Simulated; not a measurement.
# GaN (P6_3mc): C_N, q = −1, part 2 of 2

How does the lattice of GaN (P6_3mc) respond to C_N at charge −1, and which states lie at the filling edge? The model is a cell of 72 host atoms with 1 N taken out and 1 C put in.

Plane-wave PAW DFT, r2SCAN; relaxation and single points of a defect supercell at fixed charge in a uniform background.

So far: The starting structure; Geometry, r2SCAN.

## Step 2: Geometry, r2SCAN (continued)

Level of this step: plane-wave PAW DFT, r2SCAN; relaxation of all atoms of a defect supercell at fixed charge in a uniform background; PAW set soft_1.

Relaxation path:

| step | energy less that of the first step (eV) | largest force component (eV/Å) |
| --- | --- | --- |
| 1 | 0.0000 | 1.8043 |
| 2 | -1.2848 | 0.8282 |
| 3 | -1.6659 | 0.0501 |
| 4 | -1.6670 | 0.0611 |
| 5 | -1.6672 | 0.0037 |

The atoms that moved most (Å, from the sites as typed, ahead of the random displacement, the mean shift of all atoms taken out):

| atom | dx | dy | dz | length |
| --- | --- | --- | --- | --- |
| N60 | 0.013 | 0.004 | -0.033 | 0.035 |
| N28 | 0.003 | -0.013 | -0.032 | 0.035 |
| N36 | -0.007 | 0.004 | -0.032 | 0.033 |
| N32 | 0.003 | -0.020 | 0.023 | 0.031 |
| N64 | 0.019 | 0.007 | 0.023 | 0.030 |
| Ga37 | 0.002 | -0.001 | -0.028 | 0.028 |
| N40 | -0.014 | 0.008 | 0.023 | 0.028 |
| Ga58 | -0.024 | -0.013 | -0.005 | 0.027 |

The largest force component ends at 0.0037 eV/Å, within the tolerance of 0.02 eV/Å. The energy fell by 1.67 eV, counted from the randomly displaced start.

Neighbours of C35 at the end:

| atom | distance (Å) |
| --- | --- |
| Ga34 | 1.920 |
| Ga26 | 1.921 |
| Ga58 | 1.921 |
| Ga33 | 1.931 |
| N3 | 3.200 |
| N67 | 3.201 |
| N11 | 3.201 |
| N43 | 3.201 |
| N40 | 3.201 |
| Ga37 | 3.202 |
| N27 | 3.204 |
| N59 | 3.204 |
| N36 | 3.206 |
| N64 | 3.209 |
| N32 | 3.209 |
| N28 | 3.213 |

## Step 3: Single point on the relaxed structure

The relaxed structure is kept and the sampling changed to a 2×2×2 shifted mesh. This run also reports how far each state near the gap is spread.

The sampling is now a 2×2×2 shifted mesh.

File qm1.point/input.yaml:

```yaml
crystal:
  checkpoint: "../qm1.relax.run"
  host: checkpoint
total_charge: -1
basis:
  ecutwfc: 500
  xc_grid: 2
hamiltonian:
  xc: r2scan
  pseudopotentials: { kind: paw, paw: { folder: soft_1 } }
kpoints:
  mp_grid: { grid: [2, 2, 2], shift: [0.5, 0.5, 0.5] }
scf:
  occupations: { method: fermi_dirac, width: 0.01 }
  max_iter: 80
output:
  forces: true
  eigenvalues: true
  charged_corrections:
    epsilon: [5.83, 5.83, 6.02]
    static_epsilon: [10.1, 10.1, 11.19]
    defect_position: [0.555556, 0.444444, 0.437947]
  eigenstates: { localisation: true }
  populations: true
  band_densities: [{ bands: [v1, v1] }, { bands: [c1, c1] }]
  write_density: true
  write_potential: true
  volumetric_format: npy
  elf: true
checkpoint:
  read: "../qm1.relax.run"
  write: "../qm1.point.run"
  compress: false
  write_wavefunctions: false
  write_every: 100000
```

Command:

```bash
$ dft run input.yaml --threads 4 --pin off --max-ram 15073MiB --backend cpu --events-out ev --progress --plain --runs-dir out
```

Numbers of over 12 decimals in the logs are rounded to 6 here.

The program printed:

```text
[...]
crystal.checkpoint: the structure is that of <dir>, a `relax` run, at its step 5: its result, under r2scan at a charge of -1 e; 72 atoms read, 0 with a starting moment; crystal.structure_sha256 for this input is
[...]
Crystal: 72 atoms, lattice volume = 818.845 Å³
Basis set: ecut = 500 eV, 20899 PW (Γ), exchange–correlation on 144×144×160 points (8 copies of the dense FFT grid, shifted against one another)
Bands: 396, of which v1, the nominal top of the filled ones, is band 324 counted from 1 (323 counted from 0)
Symmetry: 1 space group operations
[...]
k-points: 4 of 8 (time reversal used)
[...]
SCF iter   7: F=-150203.343508 eV  HF=-150203.343508 eV  |F-HF|=5.82e-10  |Δ(HF+E_count)|=   3.38e-9  Δρ=2.99e-6  dr2=4.87e-8  dr2_τ=4.59e-9  ethr=1.54e-11  ⟨swp⟩=8.5  Hψ=11072  notcnv=0
SCF 1 converged in 7 iterations: F = -150203.343508 eV  dr2 = 4.87e-8
[...]
SCF converged after 7 iterations
Free energy (F): -150203.343508 eV
[...]
Internal energy: -150203.343508 eV  (E = F + TS)
E sigma→0 (E₀):  -150203.343508 eV
Fermi energy:    11.280462 eV
[...]
--- Forces (eV/Å), atoms counted from 1 ---
  atom   1  Ga    -0.00922948     0.00105827    -0.00071756
  atom   2  Ga     0.00155472    -0.00062341     0.00294498
  atom   3  N      0.00004685    -0.02390449    -0.00716855
  [... 7 atoms left out ...]
  atom  11  N      0.00658118    -0.00969629    -0.00437008
  [... 14 atoms left out ...]
  atom  26  Ga    -0.00339009    -0.00387242    -0.00084237
  atom  27  N      0.01464495    -0.00099406    -0.00129931
  [... 5 atoms left out ...]
  atom  33  Ga    -0.01387621     0.00455349     0.01211227
  atom  34  Ga     0.01170134    -0.00751895     0.01074345
  atom  35  C      0.03975231    -0.01708886     0.01853546
  [... 1 atom left out ...]
  atom  37  Ga    -0.00801566     0.00172892     0.00314185
  [... 20 atoms left out ...]
  atom  58  Ga    -0.00418740     0.00100060     0.00002794
  atom  59  N      0.01018865    -0.01025355    -0.00268433
  [... 13 atoms left out ...]
  max |Σ_I F_I| component: 1.02e-2 eV/Å
[...]
F Makov-Payne    = n/a  (the rows are of the electrons' constant alone; dft place-levels tells what screens the charge)
[...]
--- Band table (eV) ---
[...]
[... further k-points left out ...]
--- Löwdin populations: 72 sites ---
  site symbol       q [e]
     0     Ga     12.1578
     1     Ga     12.1559
     2      N      5.8265
  [... 7 atoms left out ...]
    10      N      5.8264
  [... 14 atoms left out ...]
    25     Ga     12.2227
    26      N      5.8264
  [... 5 atoms left out ...]
    32     Ga     12.2231
    33     Ga     12.2226
    34      C      4.9612
  [... 1 atom left out ...]
    36     Ga     12.1512
  [... 20 atoms left out ...]
    57     Ga     12.2227
    58      N      5.8264
  [... 13 atoms left out ...]
  spilling = 0.001734 (of n_electrons = 648.000000)
--- Band densities, each state counted as filled ---
  window                                       electrons  max residual (eV)  cut levels
  bands: [v1, v1]                               2.000000             1.5e-9           0
  bands: [c1, c1]                               2.000000             1.5e-4           0
```

It took 2.5 min on 4 threads of Arm Neoverse V2, shared host; peak memory 7.2 GiB.

Reading the cycles: dr2 is the Hartree energy of the density residual (eV), the measure of convergence; HF is the Harris–Foulkes estimate of the energy, which meets the free energy F at convergence.

Under r2SCAN at a 2×2×2 shifted mesh the largest force component on this structure is 0.04 eV/Å.

From eigenstates.tsv, first k-point; energies on the run's zero. The participation number counts the atoms that a state is spread over, of 72; bands count from 0.

| spin | band | energy (eV) | occupation | participation | largest share on | share |
| --- | --- | --- | --- | --- | --- | --- |
| both | 318 | 8.841 | 2.00 | 41.8 | N44 | 0.04 |
| both | 319 | 8.978 | 2.00 | 42.4 | N24 | 0.04 |
| both | 320 | 9.024 | 2.00 | 42.6 | N52 | 0.04 |
| both | 321 | 9.325 | 2.00 | 9.7 | C35 | 0.29 |
| both | 322 | 9.518 | 2.00 | 10.1 | C35 | 0.27 |
| both | 323 | 9.617 | 2.00 | 9.5 | C35 | 0.28 |
| both | 324 | 13.375 | 0.00 | 68.1 | N55 | 0.02 |
| both | 325 | 14.123 | 0.00 | 59.7 | N55 | 0.02 |
| both | 326 | 14.208 | 0.00 | 59.6 | N39 | 0.04 |
| both | 327 | 14.373 | 0.00 | 69.3 | Ga53 | 0.02 |
| both | 328 | 14.402 | 0.00 | 64.3 | Ga70 | 0.02 |

Under r2SCAN at the first k-point of a 2×2×2 shifted mesh, the highest filled state is spread over 9 of 72 atoms, and the lowest empty one, 3.76 eV above it, is spread over 68 of 72 atoms.

Löwdin populations of the atoms near the centre, and their excess over far atoms of the same element, which can also hold differences between inequivalent host sites (the log counts sites from 0):

| atom | distance from the centre (Å) | electrons | excess |
| --- | --- | --- | --- |
| C35 | 0.01 | 4.961 | - |
| Ga26 | 1.92 | 12.223 | 0.062 |
| Ga34 | 1.92 | 12.223 | 0.062 |
| Ga58 | 1.92 | 12.223 | 0.062 |
| Ga33 | 1.93 | 12.223 | 0.063 |
| N3 | 3.19 | 5.826 | -0.001 |
| N27 | 3.20 | 5.826 | -0.001 |
| N11 | 3.20 | 5.826 | -0.001 |

Smooth density of the highest filled band in the ac plane at fractional y = 0.444, through the centre, with atoms of Ga and N and C within 0.45 Å of it.

Values in Å⁻³, 13 rows by 16 columns, each cell a mean:
```
0.00 0.00 0.00 0.00 0.00 0.00 0.00 0.00 0.00 0.00 0.00 0.00 0.00 0.00 0.00 0.00
0.00 0.00 0.00 0.00 0.00 0.00 0.00 0.00 0.00 0.00 0.00 0.00 0.00 0.00 0.00 0.00
0.00 0.00 0.00 0.00 0.00 0.00 0.00 0.00 0.00 0.00 0.00 0.00 0.00 0.00 0.00 0.00
0.00 0.00 0.00 0.00 0.00 0.00 0.00 0.00 0.00 0.00 0.00 0.00 0.00 0.00 0.00 0.00
0.00 0.00 0.00 0.00 0.00 0.00 0.00 0.00 0.00 0.00 0.00 0.00 0.00 0.00 0.00 0.00
0.00 0.00 0.00 0.00 0.00 0.00 0.00 0.01 0.00 0.00 0.01 0.00 0.00 0.00 0.00 0.00
0.01 0.00 0.02 0.02 0.03 0.00 0.01 0.06 0.07 0.07 0.06 0.02 0.00 0.03 0.02 0.02
0.01 0.01 0.03 0.05 0.06 0.01 0.01 0.07 0.15 0.14 0.08 0.02 0.00 0.05 0.05 0.04
0.00 0.00 0.00 0.00 0.00 0.00 0.00 0.01 0.01 0.00 0.01 0.00 0.00 0.00 0.00 0.00
0.00 0.00 0.00 0.00 0.00 0.00 0.00 0.00 0.01 0.02 0.00 0.00 0.00 0.00 0.00 0.00
0.00 0.00 0.00 0.00 0.00 0.00 0.00 0.00 0.00 0.00 0.00 0.00 0.00 0.00 0.00 0.00
0.00 0.00 0.00 0.00 0.00 0.00 0.00 0.00 0.00 0.00 0.00 0.00 0.00 0.00 0.00 0.00
0.00 0.00 0.00 0.00 0.00 0.00 0.00 0.00 0.00 0.00 0.00 0.00 0.00 0.00 0.00 0.00
```
Columns run along a (9.5 Å), rows up along c (10.4 Å). Atoms in or near the plane, at fractional coordinates: Ga at (0.22, 0.25), N at (0.22, 0.44), Ga at (0.22, 0.75), N at (0.22, 0.94), Ga at (0.56, 0.25), C at (0.56, 0.44), Ga at (0.56, 0.75), N at (0.56, 0.94), Ga at (0.89, 0.25), N at (0.89, 0.44), Ga at (0.89, 0.75), N at (0.89, 0.94).

Smooth density of the lowest empty band in the ac plane at fractional y = 0.444, through the centre, with atoms of Ga and N and C within 0.45 Å of it.

Values in units of 1e-2 Å⁻³, 13 rows by 16 columns, each cell a mean:
```
 0.1  0.1  0.6  2.8  1.2  0.1  0.2  0.2  2.0  2.2  0.2  0.2  0.1  1.0  2.8  0.8
 0.1  0.1  0.2  0.8  0.4  0.1  0.2  0.1  0.6  0.7  0.1  0.2  0.1  0.3  0.8  0.2
 0.2  0.2  0.3  0.0  0.2  0.2  0.2  0.3  0.2  0.1  0.3  0.2  0.2  0.2  0.0  0.3
 0.1  0.1  0.2 -0.2  0.1  0.1  0.1  0.1  0.0 -0.1  0.2  0.1  0.1  0.1 -0.3  0.2
 0.1  0.1  0.1  0.3  0.2  0.1  0.1  0.1  0.2  0.2  0.1  0.1  0.1  0.2  0.3  0.1
 0.2  0.2  0.1  0.1  0.1  0.1  0.1  0.1  0.0  0.0  0.1  0.1  0.2  0.1  0.1  0.1
 0.1  0.1  0.2  1.0  0.4  0.1  0.1  0.1  0.6  0.6  0.2  0.1  0.1  0.3  1.0  0.3
 0.0  0.0  0.5  2.0  0.7  0.0  0.0  0.2  0.8  0.9  0.2  0.0  0.0  0.6  2.0  0.6
 0.1  0.1  0.1  0.2  0.2  0.1  0.1  0.1  0.2  0.2  0.1  0.1  0.1  0.2  0.2  0.1
 0.1  0.1  0.3 -0.4  0.1  0.2  0.1  0.1  0.0  0.0  0.1  0.1  0.2  0.2 -0.5  0.3
 0.1  0.1  0.1  0.3  0.2  0.1  0.1  0.1  0.2  0.3  0.1  0.1  0.1  0.2  0.3  0.2
 0.1  0.2  0.2  0.2  0.1  0.1  0.1  0.2  0.2  0.2  0.2  0.1  0.1  0.1  0.2  0.2
 0.3  0.4  0.1  0.2  0.1  0.2  0.4  0.2  0.2  0.2  0.1  0.4  0.2  0.1  0.2  0.1
```
Columns run along a (9.5 Å), rows up along c (10.4 Å). Atoms in or near the plane, at fractional coordinates: Ga at (0.22, 0.25), N at (0.22, 0.44), Ga at (0.22, 0.75), N at (0.22, 0.94), Ga at (0.56, 0.25), C at (0.56, 0.44), Ga at (0.56, 0.75), N at (0.56, 0.94), Ga at (0.89, 0.25), N at (0.89, 0.44), Ga at (0.89, 0.75), N at (0.89, 0.94).

Electrostatic potential energy in the ac plane at fractional y = 0.444, through the centre, with atoms of Ga and N and C within 0.45 Å of it. With pseudopotentials it is smooth inside the atoms' cores, unlike the true potential.

Ten even steps from '0' (-33 eV) to '9' (41 eV), each cell a mean:
```
544541025544541025544541025
555530015555530015555530014
666652245666652235666653235
666554455666654455666554455
565546754566546654566546754
565469984565469984565469984
555558974555559974555558974
555545545565545545565545545
666655555666655555666655555
655666666656666666655666666
555566665555566666555566665
544555455544555455544555455
544540025545540025545541025
555530015555530015555530014
666652245666652245666653235
666554455666654455666554455
566546754566546764566546754
565459985565569985565469984
555558974555558974555558974
555544545565544545565545545
666655555666655556666655555
655666666655666666655666666
555566665555566665555566665
544555455544555555544555455
```
Columns run along a (9.5 Å; values clipped at the 3rd and 97th percentile), rows up along c (10.4 Å). Atoms in or near the plane, at fractional coordinates: Ga at (0.22, 0.25), N at (0.22, 0.44), Ga at (0.22, 0.75), N at (0.22, 0.94), Ga at (0.56, 0.25), C at (0.56, 0.44), Ga at (0.56, 0.75), N at (0.56, 0.94), Ga at (0.89, 0.25), N at (0.89, 0.44), Ga at (0.89, 0.75), N at (0.89, 0.94).

From the caveats of place-levels on the r2SCAN run of this state at a 2×2×2 shifted mesh, each cut to its opening words:

- charge −1: it parts from the run at its places by a charge that spreads by about 2 Å along one vector (1.4 Å or more is wide), by its potential at epsilon [5.83, 5.83, [...]

## Step 4: Summary of results

| Item | Value |
| --- | --- |
| charge | −1 |
| total moment | none, the run has no spin polarisation |
| energy gained in the first finished relaxation of this state as set up | 1.67 eV, from the randomly displaced start |
| largest displacement from the ideal sites | 0.04 Å |
| neighbours of C35 | Ga 1.92, Ga 1.92, Ga 1.92, Ga 1.93, N 3.20, N 3.20, N 3.20, N 3.20, N 3.20, Ga 3.20, N 3.20, N 3.20, N 3.21, N 3.21 Å |
| move of C35 off its site | 0.01 Å |
| highest filled state at the first k-point | spread over 9 of 72 atoms |
| lowest empty state at the first k-point | 3.76 eV above it, spread over 68 of 72 atoms |

At charge −1 the cell relaxes by 1.67 eV from its start (a figure that depends in part on that start) in its first finished relaxation; after the last one (r2SCAN) atoms stand up to 0.04 Å from the ideal sites; at the first k-point the highest filled state is spread over 9 of 72 atoms and the lowest empty one lies 3.76 eV above it. place-levels (r2SCAN) holds charge −1 at 0 μB, and puts (0/−1) at 0.40 eV above the valence top, with a gap of 2.35 eV. The energy fell by 1.667 eV from the randomly displaced start; against the sites as typed, N60 ends farthest off, by 0.04 Å, once the mean shift is taken out. Against a neutral run at the same places, place-levels reads the difference in charge as wide (2.01 Å where it is widest against the cell, wide from 1.43 Å); the carrier so read can be that of either run. Keep in mind: r2SCAN makes the gap too small and tends to spread out bound carriers.

[Logs are printed without paths, hosts, clocks, repeated set-up lines and the standing remarks that a program may print on its own settings, such as how far it seeks lower states.]

[Hosts, paths, dates, database ids (printed as entryN), source tags and the programs' standing remarks are cut or masked in the printed files.]

[A defect's name tells the site on which it was built; relaxed atoms can leave that site.]

[For some hosts the program warned that the k-mesh of the response run may be too coarse for force constants and the static dielectric constant; such warnings are not shown here.]
